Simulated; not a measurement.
# A ladder of settings on generalised stacking fault on (110) of BePd (80 atoms)

One fixed geometry of generalised stacking fault on (110) of BePd (80 atoms) is solved on a ladder of settings. A setting counts as converged where the r.m.s. difference of forces stays under 1 % of the r.m.s. force.

Calculated with an electronic-structure code; Kohn-Sham DFT, PBE, PAW (set soft_2), plane waves.

Report form: the programs' logs are mostly left out.

## Step 1: The structure

The cell holds 80 atoms: 40 Be and 40 Pd. Its edges and angles: a = 5.626 Å, b = 7.956 Å, c = 19.941 Å, α = 90.0°, β = 86.0°, γ = 90.0°. It derives from BePd (CsCl-type). CsCl-type BePd (a = 2.813 Å), cell with z along [110], 2 x 2 x 5 periods; the third cell vector is tilted by 0.500 of [001] and lengthened by 0 Å, so the cell holds one fault; displaced by a Gaussian of 0.01 Å.

Before any run, some limits are plain. The cell is under 6 Å thick along one periodic direction, so every atom has periodic images of itself close by, which move with it. The host structure and its lattice constant were typed by rule, without a check against the phase diagram.

## Step 2: Plane-wave single point

This run is the reference for what follows, at a cutoff of 420 eV.

input.yaml

```yaml
crystal:
  lattice:
    - [5.626, 0.0, 0.0]
    - [0.0, 7.95637, 0.0]
    - [1.4065, 0.0, 19.89091]
  atoms:
    - { symbol: Be, position: [0.7522, 0.00027, 0.99902] }
    - { symbol: Pd, position: [0.22546, 0.99952, 0.09869] }
    - { symbol: Be, position: [0.24881, 0.99772, 0.00056] }
    - { symbol: Pd, position: [0.72444, 0.99882, 0.0999] }
    - { symbol: Be, position: [0.74737, 0.50274, 0.99906] }
    - { symbol: Pd, position: [0.22436, 0.5016, 0.099] }
    - { symbol: Be, position: [0.2516, 0.4996, 0.99955] }
    - { symbol: Pd, position: [0.72501, 0.50184, 0.09976] }
[... 68 atom lines left out ...]
    - { symbol: Be, position: [0.77585, 0.75024, 0.89841] }
    - { symbol: Pd, position: [0.00091, 0.75022, 0.0001] }
    - { symbol: Be, position: [0.27859, 0.75146, 0.89852] }
    - { symbol: Pd, position: [0.4989, 0.74853, 0.99856] }
kpoints:
  mp_grid: { grid: [4, 3, 1] }
hamiltonian:
  xc: pbe
scf:
  occupations: { method: fermi_dirac, width: 0.1 }
output:
  forces: true
  stress: true
  populations: true
  dos:
    method: { smearing: { sigma: 0.08 } }
    de: 0.1
    projected: { site_lists: { Be: [Be], Pd: [Pd] } }
  eigenvalues: true
  write_density: true
  write_potential: true
  volumetric_format: npy
  elf: true
```

On the command line:

```console
$ dft run input.yaml --threads 4 --pin off --max-ram 8192MiB --backend cpu --events-out ev --progress --plain --runs-dir out
```

Elapsed: 90 s, on 4 threads of Intel Xeon 6975P-C (Granite Rapids), shared host; peak memory 4.9 GiB; 5.9 min of CPU time.

The program notes that it cut back its work space to fit the memory limit.

Read from the output:

| Quantity | Value |
| --- | --- |
| free energy | -282666.4848 eV |
| free energy per atom | -3533.3311 eV/atom |
| SCF cycles | 8 |
| pressure | 5.278 GPa |
| r.m.s. force component | 0.5542 eV/Å |
| longest force | 3.095 eV/Å |
| Fermi energy | 16.87 eV |
| levels partly filled by over 2 per cent | 80 |
| spilling of the projection | 0.04994 |

The r.m.s. force component of 0.55 eV/Å and the pressure of 5.3 GPa set the scale for the differences below.

## Step 3: Cutoff 500 eV

A higher cutoff tests whether the basis of the reference is converged. It goes from 420 to 500 eV.

input.yaml, the sections that differ from step 2:

```yaml
output:
  forces: true
  stress: true
  populations: intrinsic
  dos:
    method: { smearing: { sigma: 0.15 } }
    de: 0.1
    projected: { site_lists: { Be: [Be], Pd: [Pd] } }
  eigenvalues: true
basis:
  ecutwfc: "500 eV"
# crystal, kpoints, hamiltonian, scf: as in step 2
```

Elapsed: 1.8 min, on 4 threads; peak memory 4.5 GiB.

Forces differ from the reference by 0.21 meV/Å r.m.s., 0.037 % of their size, well within a tolerance of 1 %; the energy by -1.2 meV/atom.

## Step 4: Cutoff 350 eV

A lower cutoff means fewer plane waves; the question is what that does to the forces. It goes from 420 to 350 eV.

Changes to input.yaml since step 3:

```diff
@@ -16,3 +16,3 @@
   stress: true
-  populations: intrinsic
+  populations: true
   dos:
@@ -23,2 +23,2 @@
 basis:
-  ecutwfc: "500 eV"
+  ecutwfc: "350 eV"
```

Run time: 64 s. Hardware: 4 threads; peak memory 5.1 GiB.

The program notes that the cutoff lies under the one recommended for these potentials.

Forces differ from the reference by 0.77 meV/Å r.m.s., 0.14 % of their size, well within a tolerance of 1 %; the energy by +5.8 meV/atom and the pressure by -0.042 GPa.

## Step 5: Γ point alone

Dropping to Γ tests how far the cell itself samples the zone.

Changes to input.yaml since step 4:

```diff
@@ -8,3 +8,3 @@
 kpoints:
-  mp_grid: { grid: [4, 3, 1] }
+  mp_grid: { grid: [1, 1, 1] }
 hamiltonian:
@@ -22,3 +22 @@
   eigenvalues: true
-basis:
-  ecutwfc: "350 eV"
```

Elapsed: 7.3 s, on 4 threads; peak memory 1.5 GiB.

Forces differ from the reference by 172 meV/Å r.m.s., 31 % of their size, far over a tolerance of 1 %; the energy by +268 meV/atom and the pressure by +3.0 GPa. The setting is coarser than the default on purpose.

## Step 6: Support functions low

The cell is solved in localised support functions. The level low gives here a grid of 30×48×96 points and a radius of 3.51 Å.

This step: Kohn-Sham DFT, PBE, PAW (set soft_2), localised support functions (low).

input.yaml, the sections that differ from step 5:

```yaml
kpoints:
  mp_grid: { grid: [4, 3, 1] }
scf:
  occupations: { method: fermi_dirac, width: 0.1 }
  eigensolver: { kind: { support_functions: { accuracy: low } } }
  mixing: { beta: 0.4 }
  max_iter: 150
output:
  forces: true
  stress: true
# crystal, hamiltonian: as in step 5
```

Run time: 2.2 min. Hardware: 4 threads; peak memory 2.9 GiB.

The program notes that the band table was not solved further than the SCF left it and it switched symmetry off.

Keys that differ from the reference: support_functions.accuracy = "low", scf.max_iter = 150 and scf.mixing.beta = 0.4.

Forces differ from the reference by 0.62 meV/Å r.m.s., 0.11 % of their size, well within a tolerance of 1 %; the energy by -1.6 meV/atom and the pressure by +0.025 GPa. It took 2.2 min and 14 cycles; the reference's time can't be set against it, since the two runs asked for unlike analyses.

## Step 7: Support functions medium

The level medium is asked for. Here it resolves to the same grid and radius as in the run with support functions low, so the basis is not new.

This step: Kohn-Sham DFT, PBE, PAW (set soft_2), localised support functions (medium).

input.yaml, the sections that differ from step 6:

```yaml
scf:
  occupations: { method: fermi_dirac, width: 0.1 }
  eigensolver: { kind: { support_functions: { accuracy: medium } } }
  mixing: { beta: 0.4 }
  max_iter: 150
# crystal, kpoints, hamiltonian, output: as in step 6
```

Wall time 2.2 min (4 threads); peak memory 2.9 GiB.

Keys that differ from the reference: support_functions.accuracy = "medium", scf.max_iter = 150 and scf.mixing.beta = 0.4.

Forces differ from the reference by 0.62 meV/Å r.m.s., 0.11 % of their size, well within a tolerance of 1 %; the energy by -1.6 meV/atom and the pressure by +0.025 GPa. It took 2.2 min and 14 cycles; the reference's time can't be set against it, since the two runs asked for unlike analyses.

## Step 8: The ladder side by side

Each row is set against the plane-wave reference (Kohn-Sham DFT, PBE, PAW (set soft_2), plane waves; r.m.s. force component 0.554 eV/Å). Energies are set beside the reference only for runs with its functional, potentials and electron count. The program adds a Pulay correction for the finite basis to its stress, so pressure follows the cutoff otherwise than in a code without one. Times are for 4 threads of Intel Xeon 6975P-C (Granite Rapids), shared host. The reference's time includes the DOS, ELF and grids, which some other runs skip.

```
                     run  Δ force, r.m.s. (meV/Å)  share of r.m.s. force (%)  Δ energy (meV/atom)  Δ pressure (GPa)  cycles     time  host memory (GiB)
               reference                        -                          -                    -                 -       8     90 s                4.9
           cutoff 500 eV                    0.208                     0.0375                -1.20           -0.0167       8  1.8 min                4.5
           cutoff 350 eV                    0.769                      0.139                 5.80            -0.042       8     64 s                5.1
           Γ point alone                      172                       31.0                  268              2.97       9    7.3 s                1.5
   support functions low                    0.623                      0.112                -1.62             0.025      14  2.2 min                2.9
support functions medium                    0.623                      0.112                -1.62             0.025      14  2.2 min                2.9
```

## Step 9: What the reference run shows

The comparisons rest on this run, so its electronic structure is set out here.

Neighbours are counted within 2.98 Å (Be-Be), 2.72 Å (Be-Pd), 3.16 Å (Pd-Pd), cutoffs set anew for this text.

Length of the force by element and coordination:

```csv
element,coordination,atoms,mean length of the force (eV/Å),spread,least,most
Be,all,40,0.587,1.01,0.0115,3.10
Be,11,8,2.60,0.215,2.41,3.10
Be,14,32,0.0838,0.0344,0.0115,0.169
Pd,all,40,0.417,0.548,0.0127,1.97
Pd,14,36,0.279,0.372,0.0127,1.43
Pd,15,4,1.66,0.221,1.35,1.97
```

States in the cell by windows of 1 eV, zero at the Fermi level; the larger projections on atomic orbitals stand beside the total:

```
from (eV)  to (eV)  total  Pd d  Be s
      -18      -10    0.0   0.0   0.0
      -10       -9    2.3   0.0   2.1
       -9       -8    7.8   0.4   6.6
       -8       -7   14.7   3.3   9.6
       -7       -6   57.8  40.4  13.5
       -6       -5   87.4  78.1   3.3
       -5       -4   80.6  73.8   2.4
       -4       -3  105.2  96.8   4.3
       -3       -2   85.6  73.7   6.1
       -2       -1   23.0  13.3   4.3
       -1        0   16.6   4.6   2.0
        0        1   25.9   5.3   1.2
        1        2   19.2   2.3   0.9
        2        3   17.6   1.2   0.6
        3        4   14.8   0.8   1.3
        4        5    9.0   0.3   0.8
```

The curve was stored every 0.10 eV, coarse against its broadening of 0.08 eV, so these counts are rough.

The stored curve holds about 481 of the 800 electrons; the rest, give or take the few that broadening carries across the Fermi level, lie in deeper levels below its range.

The levels nearest the highest filled one (over half full), pooled over k-points and spins:

```
level less the highest filled one (eV)  occupation
                                -0.022        1.11
                               -0.0179        1.09
                                -0.012        1.06
                                -0.011        1.06
                               -0.0032        1.02
                                     0        1.00
                                0.0014       0.996
                                0.0076       0.965
                                0.0113       0.946
                                0.0216       0.895
                                0.0219       0.894
                                0.0316       0.846
```

ELF in the ca plane at fractional y = 0.000, with atoms of Be and Pd within 0.2 Å of it. It is the smooth field of the valence electrons, not physical close to the nuclei.

Ten even steps from '0' (0.00) to '9' (0.52), each cell a mean:
```
65433345740017654457500376455567336757886577
46645665762047644457500176544574002764445762
05779998576676577756731475444575002765445740
04889689557765798985677765788667436755555761
05889789546764895795577657989856777568997576
56658997567775798995577647957955776479789567
65434555674367578865776766989956776479679556
65433445750027644456621575677667667669998567
66534445750027654457500276444576114755665675
26758986674357555557610276444574002764445751
04889898567776689975764675666566203764445750
04888579547764797895577756999757667657775673
25779998557865796795567647968955776579998567
66546776676676699985677657978955776479579557
65433445761047556656754765899756777579899557
```
Columns run along c (16.0 Å, from fractional 0.00 to 0.80 of the cell), rows up along a (5.6 Å). Atoms in or near the plane, at fractional coordinates: Pd at (0.10, 0.23), Be at (0.00, 0.25), Pd at (0.10, 0.72), Be at (0.20, 0.95), Pd at (0.30, 0.17), Be at (0.20, 0.45), Pd at (0.30, 0.67), Be at (0.40, 0.90), Pd at (0.50, 0.13), Be at (0.40, 0.40), Pd at (0.50, 0.62), Be at (0.60, 0.85), Pd at (0.70, 0.08), Be at (0.60, 0.35) and more.

Electrostatic potential energy in the ca plane at fractional y = 0.000, with atoms of Be and Pd within 0.2 Å of it. With pseudopotentials it is smooth inside the atoms' cores, unlike the true potential.

Ten even steps from '0' (-54 eV) to '9' (18 eV), each cell a mean:
```
99999999973258999999743689988998668997557999
89998779985469999999732589999997336899999986
47874236998899876689865799989997435899999973
25862004899999731268998998655898768998889974
46863014899999620048999996302589999985347998
89986446999999730158999996200489999962014899
99999889987689865579988997412589999962004899
99999999974368998899865799766899889985236899
99999899974358999999732589999998547998778997
68986458987679988899853689999997325899999974
35862025899999853479987899877998546999999973
35761004899999620148999997423699888987668986
67874125899999620048999996200489999973126899
99997668998899852358999996201489999962004899
99999999975479987789977898644699999973014899
```
Columns run along c (16.0 Å, from fractional 0.00 to 0.80 of the cell; values clipped at the 3rd and 97th percentile), rows up along a (5.6 Å). Atoms in or near the plane, at fractional coordinates: Pd at (0.10, 0.23), Be at (0.00, 0.25), Pd at (0.10, 0.72), Be at (0.20, 0.95), Pd at (0.30, 0.17), Be at (0.20, 0.45), Pd at (0.30, 0.67), Be at (0.40, 0.90), Pd at (0.50, 0.13), Be at (0.40, 0.40), Pd at (0.50, 0.62), Be at (0.60, 0.85), Pd at (0.70, 0.08), Be at (0.60, 0.35) and more.

Forces differ by site in this geometry: Be atoms with 11 neighbours bear 2.6 eV/Å on average, against 0.084 eV/Å for those with 14.

## Step 10: Structure statistics

These statistics describe the geometry on which the runs were made.

Density 8.61 g/cm³, 11.13 Å³ an atom.

Pair distribution functions g(r), in bins of 0.1 Å:

```
r (Å)  total  Be-Be  Be-Pd  Pd-Pd
 1.85   0.00   0.00   0.00   0.00
 1.95   0.23   0.00   0.45   0.00
 2.05   0.22   0.00   0.43   0.00
 2.15   0.00   0.00   0.00   0.00
 2.25   0.00   0.00   0.00   0.00
 2.35   0.04   0.00   0.08   0.00
 2.45  11.30   0.00  22.70   0.00
 2.55   0.00   0.00   0.00   0.00
 2.65   0.00   0.00   0.00   0.00
 2.75   1.12   2.65   0.00   1.84
 2.85   5.13   9.88   0.00  10.70
 2.95   0.00   0.00   0.00   0.00
 3.05   0.00   0.00   0.00   0.00
 3.15   0.71   1.43   0.00   1.43
 3.25   0.00   0.00   0.00   0.00
 3.35   0.00   0.00   0.00   0.00
 3.45   0.30   0.00   0.60   0.00
 3.55   0.00   0.00   0.00   0.00
 3.65   0.00   0.00   0.00   0.00
 3.75   0.00   0.00   0.00   0.00
 3.85   0.00   0.00   0.00   0.00
 3.95   5.89  11.80   0.00  11.80
 4.05   0.16   0.33   0.00   0.33
 4.15   0.03   0.05   0.00   0.05
 4.25   0.37   0.74   0.00   0.74
 4.35   0.00   0.00   0.00   0.00
 4.45   0.54   0.00   1.07   0.00
 4.55   0.00   0.00   0.00   0.00
 4.65   8.60   0.00  17.20   0.00
 4.75   0.02   0.00   0.04   0.00
 4.85   2.62   5.23   0.00   5.26
 4.95   0.06   0.15   0.00   0.11
 5.05   0.28   0.55   0.00   0.55
 5.15   0.00   0.00   0.00   0.00
 5.25   0.77   0.00   1.53   0.00
 5.35   0.00   0.00   0.00   0.00
 5.45   0.00   0.00   0.00   0.00
 5.55   0.05   0.09   0.00   0.11
 5.65   1.41   2.83   0.00   2.80
 5.75   0.28   0.64   0.00   0.51
 5.85   0.35   0.63   0.00   0.76
 5.95   0.25   0.00   0.50   0.00
 6.05   0.04   0.00   0.08   0.00
 6.15   4.77   0.00   9.54   0.00
```

Bonds by pair of elements; cutoffs follow the first minimum of g(r), held within bounds set by covalent radii, and pairs that aren't listed don't count as bonded (cutoffs were set anew for this text, so counts can differ from the run's own analysis):

```
pair A-B  cutoff (Å)  bonds  mean length (Å)  spread (Å)  shortest (Å)  B about A  A about B
   Be-Be        2.98    112             2.81       0.015          2.77        5.6        5.6
   Be-Pd        2.72    312             2.42       0.072          1.95        7.8        7.8
   Pd-Pd        3.16    126             2.85       0.104          2.78        6.3        6.3
```

How many atoms have how many bonded neighbours:

```
element  mean  11  14  15
     Be  13.4   8  32   0
     Pd  14.1   0  36   4
```

Bond length by coordination (bonds to H left out):

| element | coordination | atoms | mean bond length (Å) |
| --- | --- | --- | --- |
| Be | 11 | 8 | 2.53 |
| Be | 14 | 32 | 2.60 |
| Pd | 14 | 36 | 2.60 |
| Pd | 15 | 4 | 2.70 |

Counting bonds as in the table, 80 % of Be atoms have 14 and 90 % of Pd atoms have 14 bonded neighbours.

A closer look about Pd20, picked at random: 15 atoms, nearest first, numbered in the order of the input, with positions taken from that point.

| atom | x | y | z | distance (Å) | bonds | Fx | Fy | Fz (eV/Å) |
| --- | --- | --- | --- | --- | --- | --- | --- | --- |
| Pd20 | 0.00 | 0.00 | 0.00 | 0.00 | 14 | 0.02 | 0.02 | 0.09 |
| Be35 | -1.39 | 0.02 | 1.99 | 2.42 | 14 | -0.10 | -0.06 | -0.03 |
| Be33 | 1.40 | 0.00 | 1.99 | 2.43 | 14 | 0.03 | 0.03 | -0.02 |
| Be23 | -1.40 | -1.99 | -0.01 | 2.43 | 14 | -0.08 | 0.00 | 0.02 |
| Be21 | 1.41 | -1.98 | -0.01 | 2.43 | 14 | 0.00 | -0.01 | 0.01 |
| Be17 | 1.41 | 0.01 | -1.99 | 2.44 | 11 | -0.03 | -0.01 | 2.65 |
| Be13 | 1.41 | 1.99 | -0.02 | 2.44 | 14 | -0.01 | 0.00 | 0.06 |
| Be15 | -1.42 | 1.99 | 0.00 | 2.44 | 14 | 0.05 | 0.05 | 0.01 |
| Be19 | -1.41 | 0.00 | -2.00 | 2.45 | 11 | -0.01 | 0.04 | 2.45 |
| Pd16 | 0.00 | 1.98 | 1.97 | 2.80 | 14 | 0.03 | 0.13 | 0.18 |
| Pd8 | 0.00 | -1.97 | -1.99 | 2.80 | 14 | -0.02 | -0.13 | 1.27 |
| Pd18 | -2.81 | 0.00 | 0.00 | 2.81 | 14 | -0.04 | 0.06 | 0.12 |
| Pd4 | 0.00 | 1.99 | -1.99 | 2.81 | 14 | -0.03 | 0.02 | 1.30 |
| Pd24 | -0.01 | -2.00 | 1.97 | 2.81 | 14 | 0.03 | 0.16 | 0.15 |
| Pd18 | 2.82 | 0.00 | 0.00 | 2.82 | 14 | -0.04 | 0.06 | 0.12 |

The column of bonds counts only the pairs Be-Be within 2.98 Å, Be-Pd within 2.72 Å, Pd-Pd within 3.16 Å; other neighbours, such as metal atoms beside each other in a compound, aren't counted, and periodic images can show an atom twice.

## Step 11: What came out

```yaml
free_energy_per_atom: -3533.3311 eV/atom
density: 8.611 g/cm³
pressure: 5.278 GPa
r_m_s_force_component: 0.5542 eV/Å
wall_time_of_the_6_dft_runs: 8.9 min
```

What this shows: Tightening the reference moves its forces by 0.037 % with a cutoff of 500 eV, within the tolerance. No finished run tests a denser k-mesh on its own, so convergence there is open, and in a cell without a clear gap sampling can be the largest error. Of the other numerical variants, support functions low (0.11 %), support functions medium (0.11 %) and cutoff 350 eV (0.14 %) stay within 1 % of the reference; Γ point alone (31 %) lies over 1 %. At 80 atoms the fastest of the runs at a preset level, support functions low, takes roughly 1.5 times the time of plane waves (whose run also made extra analyses, so the like-for-like ratio is larger), in 14 SCF cycles against 8. Differences between support functions and plane waves include what basis error the plane-wave run still has.

80 levels are partly filled, by over 2 % (on the run's k-points), as in a metal. Forces differ by site in this geometry: Be atoms with 11 neighbours bear 2.6 eV/Å on average, against 0.084 eV/Å for those with 14. Counting bonds as in the table, 80 % of Be atoms have 14 and 90 % of Pd atoms have 14 bonded neighbours.

What to keep in mind: The geometry was built by rule, was displaced at random and isn't relaxed at this level: its force components are 0.55 eV/Å r.m.s. The stress is far from hydrostatic: its diagonal is 3.7, 2.8, 9.3 GPa, compression counted positive. The pressure of 5.3 GPa belongs to a cell and atoms that aren't relaxed at this level.

[Logs are printed without paths, hosts, clocks, repeated set-up lines and the standing remarks that a program may print on its own settings, such as how far it seeks lower states.]

[Hosts, paths, dates, database ids (printed as entryN), source tags and the programs' standing remarks are cut or masked in the printed files.]
